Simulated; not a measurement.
# CdS (Greenockite): lattice thermal conductivity, RTA zz against temperature, fitted and tested on a withheld row

The database entry behind the starting cell differs from later determinations by our own check (about 0.35 % long), so it need not match the best structure at ambient conditions.

System: CdS (Greenockite), 2 Cd and 2 S in the cell, space group P6_3mc. Cell as run: a = 4.074, b = 4.074, c = 6.639 Å, angles 90.0, 90.0, 120.0°, 4 atoms. From the study “Heat carried by phonons in CdS (Greenockite, P6_3mc)”.

Method: DFT LDA, scalar-relativistic, plane waves, PAW; PAW set soft_1. Settings shared by all rows: cutoff 420 eV, 9×9×4 k-mesh, fixed occupations, search for lower states off, third order supercell 3×3×2, pair cutoff 4.928 Å, distances inside cutoff 4, atoms in the supercell 72, q-mesh of the transport sums 15×15×7, isotopes natural, dipole term asked on, 3×3×2 supercell, PAW set soft 1. The program's warnings: phonon interpolation lacks quadrupole term and rigid motions undeclared. A measured thermal conductivity near room temperature is 16 W/m/K (arXiv:1611.05714); the calculated 17.6 W/m/K differs by +10 %. Part of this agreement may be a cancellation, since four-phonon scattering and the shift of frequencies with temperature are both left out. The conductivities include the coherence part between close branches; the shares for grains, isotopes, branches and paths are of the relaxation-time populations alone. Cubic couplings among atoms farther apart than the pair cutoff are dropped, and neither the cutoff nor the q-mesh was shown to be converged here.

The table, with one value held back:

```tsv
temperature (K)	lattice thermal conductivity, RTA zz (W/m/K)
100	51.24
150	32.38
200	23.85
300	?
400	11.97
500	9.65
600	8.09
800	6.14
```

Fit the rows given and predict the lattice thermal conductivity, RTA zz at temperature = 300 K.

**Law.** When phonons scatter mainly on other phonons, their number grows with T and κ falls roughly as 1/T at high temperature, a straight line of ln κ against ln T. Only rows from 300 K up are used. In symbols, ln κ = c0 + c1 ln T, with lattice thermal conductivity, RTA zz in W/m/K.

**Fit.** Least squares on 4 rows: the means are 6.3219 for ln T and 2.1637 for ln κ; the sums about the means are Sxx = 0.257854 and Sxy = -0.248411. So c1 = Sxy/Sxx = -0.96338 and c0 = 2.1637 − c1 × 6.3219 = 8.2541.

```tsv
temperature (K)	ln T	ln κ	computed	fit	computed − fit
400	5.9915	2.4824	11.97	11.965	0.005
500	6.2146	2.2670	9.65	9.651	-0.001
600	6.3969	2.0906	8.09	8.097	-0.007
800	6.6846	1.8148	6.14	6.137	0.003
```

The exponent is c1 = -0.963, against −1 for the simple law.

**Prediction.** At temperature = 300 K, ln T = 5.7038, the fit gives ln κ = 2.7592, so the law predicts 15.787 W/m/K. The computed value is 15.85 W/m/K, 0.063 above the prediction (0.4 % of it). The row lies beyond the fitted rows, so this is an extrapolation.

Cost of the run (finite-displacement phonons and thermal conductivity, LDA, CdS, 4 atoms in the unit cell, k-mesh 9×9×4, cutoff 420 eV, supercell 3×3×2, third-order supercell 3×3×2, dense mesh 15×15×7): 14 min of wall time on 1 × NVIDIA GB200 (shared by up to 2 runs) with 18 threads of Arm Neoverse V2, shared host.

[Logs are printed without paths, hosts, clocks, repeated set-up lines and the standing remarks that a program may print on its own settings, such as how far it seeks lower states.]

[Hosts, paths, dates, database ids (printed as entryN), source tags and the programs' standing remarks are cut or masked in the printed files.]

[A step with changed settings may run another functional than the one named; its input shows which.]
